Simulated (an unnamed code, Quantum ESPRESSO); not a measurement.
**NaCl (Pm-3m): phonons by level of theory**

Aim: how far do the phonons of NaCl (Pm-3m) hang on the functional and the potentials?

Main program and level: Quantum ESPRESSO 7.5; DFT LDA, scalar-relativistic, plane waves, PseudoDojo norm-conserving pseudopotentials.

### 1. The structure

Symmetry: Pm-3m, No. 221, cubic system. Conventional cell: a = 3.502 Å, b = 3.502 Å, c = 3.502 Å, α = 90.00°, β = 90.00°, γ = 90.00°. Na has 8 Cl at 3.03 Å nearest. Nearest to Cl lie 8 Na at 3.03 Å. Farther neighbours and most contacts between anions are not listed.

### 2. A first look

Before anything dear is run, a loose run with smearing shows whether this is a metal and how far the cell is from rest.

probe.in reads:

```
&CONTROL
  calculation = 'scf'
  prefix      = 'x'
  outdir      = './tmp'
  pseudo_dir  = './pseudo'
  tprnfor     = .true.
  tstress     = .true.
  verbosity   = 'high'
/
&SYSTEM
  ibrav       = 0
  nat         = 2
  ntyp        = 2
  ecutwfc     = 88.0
  occupations = 'smearing'
  smearing    = 'gaussian'
  degauss     = 0.01
/
&ELECTRONS
  conv_thr         = 1.0d-07
  mixing_beta      = 0.7
  electron_maxstep = 100
/
ATOMIC_SPECIES
 Na     22.9898  Na.upf
 Cl     35.4500  Cl.upf
CELL_PARAMETERS angstrom
     3.502190000    0.000000000    0.000000000
     0.000000000    3.502190000    0.000000000
     0.000000000    0.000000000    3.502190000
ATOMIC_POSITIONS crystal
 Na     0.000000000   0.000000000   0.000000000
 Cl     0.500000000   0.500000000   0.500000000
K_POINTS automatic
 6 6 6 0 0 0
```

On the command line:

```console
> OMP_NUM_THREADS=1 mpirun -n 2 pw.x -nk 2 -in probe.in > probe.out
```

What it wrote:

```text
[banners, grids, parts of the stress and lines that vanish by symmetry left out]
Program PWSCF v.7.5
     Message from routine setup:
     using ibrav=0 with symmetry is DISCOURAGED, use correct ibrav instead
[...]
kinetic-energy cutoff     =      88.0000  Ry
     charge density cutoff     =     352.0000  Ry
     scf convergence threshold =      1.0E-07
[...]
Exchange-correlation= SLA  PW   NOGX NOGC
                           (   1   4   0   0   0   0   0)
[...]
48 Sym. Ops., with inversion, found
[...]
(     0          1          0      )
                  (     0          0          1      )
[...]
(  0.0000000  1.0000000  0.0000000 )
                  (  0.0000000  0.0000000  1.0000000 )
[...]
(     0         -1          0      )
                  (     0          0          1      )
[...]
(  0.0000000 -1.0000000  0.0000000 )
[...]
(     0          0          1      )
                  (     1          0          0      )
[...]
( -1.0000000  0.0000000  0.0000000 )
                  (  0.0000000  1.0000000  0.0000000 )
[...]
number of k points=    20  Gaussian smearing, width (Ry)=  0.0100
[...]
End of self-consistent calculation
[...]
the Fermi energy is     3.9246 ev
!    total energy              =    -124.27408618 Ry
[...]
convergence has been achieved in   6 iterations
[...]
atom    1 type  1   force =     0.00000000    0.00000000    0.00000000
     atom    2 type  2   force =     0.00000000    0.00000000    0.00000000
[...]
Total force =     0.000000     Total SCF correction =     0.000000
[...]
total   stress  (Ry/bohr**3)                   (kbar)     P=      -30.46
[...]
XML data file, charge density, pseudopotentials, collected wavefunctions

   JOB DONE.
```

Run time: 5.2 s. Hardware: 2 MPI ranks of Arm Neoverse V1, shared host.

This step gave:

```yaml
volume_per_atom: 21.48 Å³
pressure: -3.046 GPa
gap_on_the_k_mesh: 3.602 eV
```

A gap of 3.6 eV opens on this mesh, so the crystal is taken as an insulator; the start stands at -3.0 GPa.

### 3. Relaxation

The harmonic expansion starts where the forces on the atoms vanish, and stress shifts the frequencies, so cell and atoms are relaxed with tight thresholds.

relax.in reads:

```
&CONTROL
  calculation   = 'vc-relax'
  prefix        = 'x'
  outdir        = './tmp'
  pseudo_dir    = './pseudo'
  tprnfor       = .true.
  tstress       = .true.
  forc_conv_thr = 2.0d-05
  etot_conv_thr = 1.0d-07
  nstep         = 40
/
&SYSTEM
  ibrav       = 0
  nat         = 2
  ntyp        = 2
  ecutwfc     = 88.0
  occupations = 'fixed'
  nbnd        = 10
/
&ELECTRONS
  conv_thr         = 1.0d-11
  mixing_beta      = 0.7
  electron_maxstep = 100
/
&IONS
/
&CELL
  press_conv_thr = 0.2
/
ATOMIC_SPECIES
 Na     22.9898  Na.upf
 Cl     35.4500  Cl.upf
CELL_PARAMETERS angstrom
     3.502190000    0.000000000    0.000000000
     0.000000000    3.502190000    0.000000000
     0.000000000    0.000000000    3.502190000
ATOMIC_POSITIONS crystal
 Na     0.000000000   0.000000000   0.000000000
 Cl     0.500000000   0.500000000   0.500000000
K_POINTS automatic
 6 6 6 0 0 0
```

On the command line:

```console
> OMP_NUM_THREADS=1 mpirun -n 2 pw.x -nk 2 -in relax.in > relax.out
```

What it wrote:

```text
[banners, grids, parts of the stress and lines that vanish by symmetry left out]
[banner, memory and clock lines left out]
Program PWSCF v.7.5

[...]
kinetic-energy cutoff     =      88.0000  Ry
     charge density cutoff     =     352.0000  Ry
     scf convergence threshold =      1.0E-11
[...]
energy convergence thresh.=      1.0E-07
     force convergence thresh. =      2.0E-05
     press convergence thresh. =      2.0E-01
     Exchange-correlation= SLA  PW   NOGX NOGC
                           (   1   4   0   0   0   0   0)
[...]
48 Sym. Ops., with inversion, found
[...]
number of k points=    20
[...]
End of self-consistent calculation
[...]
highest occupied, lowest unoccupied level (ev):     2.0610    5.6629
!    total energy              =    -124.27408619 Ry
[...]
convergence has been achieved in   9 iterations
[...]
atom    1 type  1   force =     0.00000000    0.00000000    0.00000000
     atom    2 type  2   force =     0.00000000    0.00000000    0.00000000
     Total force =     0.000000     Total SCF correction =     0.000000
[...]
total   stress  (Ry/bohr**3)                   (kbar)     P=      -30.70
[...]
number of bfgs steps    =   0
[...]
CELL_PARAMETERS (angstrom)
[...]
ATOMIC_POSITIONS (crystal)
Na               0.0000000000        0.0000000000        0.0000000000
Cl               0.5000000000        0.5000000000        0.5000000000
[...]
New effective cutoffs (rho, wfc):  355.22   88.90
[...]
End of self-consistent calculation
[...]
highest occupied, lowest unoccupied level (ev):     2.2007    5.8523
!    total energy              =    -124.27498098 Ry
[...]
convergence has been achieved in   7 iterations
[...]
atom    1 type  1   force =     0.00000000    0.00000000    0.00000000
     atom    2 type  2   force =     0.00000000    0.00000000    0.00000000
     Total force =     0.000000     Total SCF correction =     0.000000
[...]
total   stress  (Ry/bohr**3)                   (kbar)     P=      -27.56
[...]
number of bfgs steps    =   1
[...]
WARNING: bfgs curvature condition failed, Theta= 0.901
[...]
CELL_PARAMETERS (angstrom)
[...]
ATOMIC_POSITIONS (crystal)
Na               0.0000000000        0.0000000000        0.0000000000
Cl               0.5000000000        0.5000000000        0.5000000000
[...]
New effective cutoffs (rho, wfc):  360.87   90.32
[...]
End of self-consistent calculation
[...]
highest occupied, lowest unoccupied level (ev):     2.4170    6.1466
!    total energy              =    -124.27611582 Ry
[...]
convergence has been achieved in   8 iterations
[...]
atom    1 type  1   force =     0.00000000    0.00000000    0.00000000
     atom    2 type  2   force =     0.00000000    0.00000000    0.00000000
     Total force =     0.000000     Total SCF correction =     0.000000
[...]
total   stress  (Ry/bohr**3)                   (kbar)     P=      -22.27
[...]
number of bfgs steps    =   2
[...]
CELL_PARAMETERS (angstrom)
[...]
ATOMIC_POSITIONS (crystal)
[...]
New effective cutoffs (rho, wfc):  369.61   92.51
[...]
End of self-consistent calculation
[...]
Total force =     0.000000     Total SCF correction =     0.000000
[...]
total   stress  (Ry/bohr**3)                   (kbar)     P=      -12.89
[...]
number of bfgs steps    =   3
[...]
CELL_PARAMETERS (angstrom)
[...]
ATOMIC_POSITIONS (crystal)
[...]
New effective cutoffs (rho, wfc):  381.46   95.47
[...]
End of self-consistent calculation
[...]
highest occupied, lowest unoccupied level (ev):     3.2313    7.2626
!    total energy              =    -124.27777689 Ry
[...]
convergence has been achieved in   7 iterations
[...]
atom    1 type  1   force =     0.00000000    0.00000000    0.00000000
     atom    2 type  2   force =     0.00000000    0.00000000    0.00000000
     Total force =     0.000000     Total SCF correction =     0.000000
[...]
total   stress  (Ry/bohr**3)                   (kbar)     P=        2.34
[...]
number of bfgs steps    =   4
[...]
CELL_PARAMETERS (angstrom)
[...]
ATOMIC_POSITIONS (crystal)
[...]
New effective cutoffs (rho, wfc):  379.65   95.02
[...]
End of self-consistent calculation
[...]
highest occupied, lowest unoccupied level (ev):     3.1580    7.1617
!    total energy              =    -124.27779027 Ry
[...]
convergence has been achieved in   7 iterations
[...]
atom    1 type  1   force =     0.00000000    0.00000000    0.00000000
     atom    2 type  2   force =     0.00000000    0.00000000    0.00000000
     Total force =     0.000000     Total SCF correction =     0.000000
[...]
total   stress  (Ry/bohr**3)                   (kbar)     P=       -0.18
[...]
number of bfgs steps    =   5
[...]
CELL_PARAMETERS (angstrom)
[...]
ATOMIC_POSITIONS (crystal)
[...]
New effective cutoffs (rho, wfc):  379.78   95.05
[...]
End of self-consistent calculation
[...]
highest occupied, lowest unoccupied level (ev):     3.1633    7.1690
!    total energy              =    -124.27779035 Ry
[...]
convergence has been achieved in   5 iterations
[...]
atom    1 type  1   force =     0.00000000    0.00000000    0.00000000
     atom    2 type  2   force =     0.00000000    0.00000000    0.00000000
     Total force =     0.000000     Total SCF correction =     0.000000
[...]
total   stress  (Ry/bohr**3)                   (kbar)     P=       -0.00
[...]
bfgs converged in   7 scf cycles and   6 bfgs steps
[...]
End of BFGS Geometry Optimization
     Final enthalpy           =    -124.2777903509 Ry
     File ./tmp/x.bfgs deleted, as requested
[...]
CELL_PARAMETERS (angstrom)
[...]
ATOMIC_POSITIONS (crystal)
Na               0.0000000000        0.0000000000        0.0000000000
Cl               0.5000000000        0.5000000000        0.5000000000
[...]
Final scf calculation at the relaxed structure.
[...]
kinetic-energy cutoff     =      88.0000  Ry
     charge density cutoff     =     352.0000  Ry
     scf convergence threshold =      1.0E-13
[...]
press convergence thresh. =      2.0E-01
     Exchange-correlation= SLA  PW   NOGX NOGC
                           (   1   4   0   0   0   0   0)
[...]
48 Sym. Ops., with inversion, found
[...]
number of k points=    20
[...]
c_bands:  1 eigenvalues not converged
[...]
End of self-consistent calculation
[...]
highest occupied, lowest unoccupied level (ev):     3.1633    7.1690
!    total energy              =    -124.27777800 Ry
[...]
convergence has been achieved in  10 iterations
[...]
atom    1 type  1   force =     0.00000000    0.00000000    0.00000000
     atom    2 type  2   force =     0.00000000    0.00000000    0.00000000
     Total force =     0.000000     Total SCF correction =     0.000000
[...]
total   stress  (Ry/bohr**3)                   (kbar)     P=        0.05
[...]
XML data file, charge density, pseudopotentials, collected wavefunctions
```

It took 34 s on 2 MPI ranks.

Step by step:

| step | energy less that of the first step (eV) | largest force (eV/Å) | pressure (GPa) | volume (Å³) |
| --- | --- | --- | --- | --- |
| 1 | 0.0000 | 0.0000 | -3.07 | 42.96 |
| 2 | -0.0122 | 0.0000 | -2.76 | 42.29 |
| 3 | -0.0276 | 0.0000 | -2.23 | 41.30 |
| 4 | -0.0438 | 0.0000 | -1.29 | 39.84 |
| 5 | -0.0502 | 0.0000 | 0.23 | 38.00 |
| 6 | -0.0504 | 0.0000 | -0.02 | 38.27 |
| 7 | -0.0504 | 0.0000 | 0.00 | 38.25 |
| 8 | -0.0502 | 0.0000 | 0.01 | 38.25 |

| conventional cell, symmetrised | before | after | change |
| --- | --- | --- | --- |
| a (Å) | 3.502 | 3.369 | -3.8 % |
| b (Å) | 3.502 | 3.369 | -3.8 % |
| c (Å) | 3.502 | 3.369 | -3.8 % |
| volume (Å³/atom) | 21.48 | 19.13 | -11.0 % |

The relaxed structure:

```
CELL_PARAMETERS angstrom
3.36936 0.00000 0.00000
0.00000 3.36936 0.00000
0.00000 0.00000 3.36936
ATOMIC_POSITIONS crystal
Na 0.00000 0.00000 0.00000
Cl 0.50000 0.50000 0.50000
```

The last row of the table of steps is pw.x's closing run on a basis chosen anew for the final cell, so its energy can jump.

Numbers from this step:

```
volume per atom   : 19.13 Å³
pressure          : 0.005 GPa
gap on the k-mesh : 4.006 eV
```

The volume changes by -11.0 % from the cell with which this run began.

### 4. Ground state

The response is built on this ground state, so it is converged far tighter than an energy would need. With a gap, occupations are fixed, which also allows the response to an electric field.

scf.in reads:

```
&CONTROL
  calculation = 'scf'
  prefix      = 'x'
  outdir      = './tmp'
  pseudo_dir  = './pseudo'
  tprnfor     = .true.
  tstress     = .true.
/
&SYSTEM
  ibrav       = 0
  nat         = 2
  ntyp        = 2
  ecutwfc     = 88.0
  occupations = 'fixed'
  nbnd        = 10
/
&ELECTRONS
  conv_thr         = 1.0d-12
  mixing_beta      = 0.7
  electron_maxstep = 100
/
ATOMIC_SPECIES
 Na     22.9898  Na.upf
 Cl     35.4500  Cl.upf
CELL_PARAMETERS angstrom
     3.369364080    0.000000000    0.000000000
     0.000000000    3.369364080    0.000000000
     0.000000000    0.000000000    3.369364080
ATOMIC_POSITIONS crystal
 Na     0.000000000   0.000000000   0.000000000
 Cl     0.500000000   0.500000000   0.500000000
K_POINTS automatic
 8 8 8 0 0 0
```

On the command line:

```console
> OMP_NUM_THREADS=1 mpirun -n 2 pw.x -nk 2 -in scf.in > scf.out
```

What it wrote:

```text
[banners, grids, parts of the stress and lines that vanish by symmetry left out]
[banner, memory and clock lines left out]
Program PWSCF v.7.5

[...]
kinetic-energy cutoff     =      88.0000  Ry
     charge density cutoff     =     352.0000  Ry
     scf convergence threshold =      1.0E-12
[...]
Exchange-correlation= SLA  PW   NOGX NOGC
                           (   1   4   0   0   0   0   0)
[...]
48 Sym. Ops., with inversion, found
[...]
number of k points=    35
[...]
End of self-consistent calculation
[...]
highest occupied, lowest unoccupied level (ev):     3.1624    7.1688
!    total energy              =    -124.27782342 Ry
[...]
convergence has been achieved in   9 iterations
[...]
atom    1 type  1   force =     0.00000000    0.00000000    0.00000000
     atom    2 type  2   force =     0.00000000    0.00000000    0.00000000
     Total force =     0.000000     Total SCF correction =     0.000000
[...]
total   stress  (Ry/bohr**3)                   (kbar)     P=       -0.05
[...]
XML data file, charge density, pseudopotentials, collected wavefunctions
```

It took 9.4 s on 2 MPI ranks; 19 s of CPU time.

Numbers from this step:

| Quantity | Value |
| --- | --- |
| pressure | -0.005 GPa |

The cell stands at -0.005 GPa, close enough for phonons.

(Part 1 of 3 ends here.)

[Host names and launcher messages were left out of these logs when they were recorded.]

[Logs are printed without paths, hosts, clocks, repeated set-up lines and the standing remarks that a program may print on its own settings, such as how far it seeks lower states.]

[Hosts, paths, dates, database ids (printed as entryN), source tags and the programs' standing remarks are cut or masked in the printed files.]
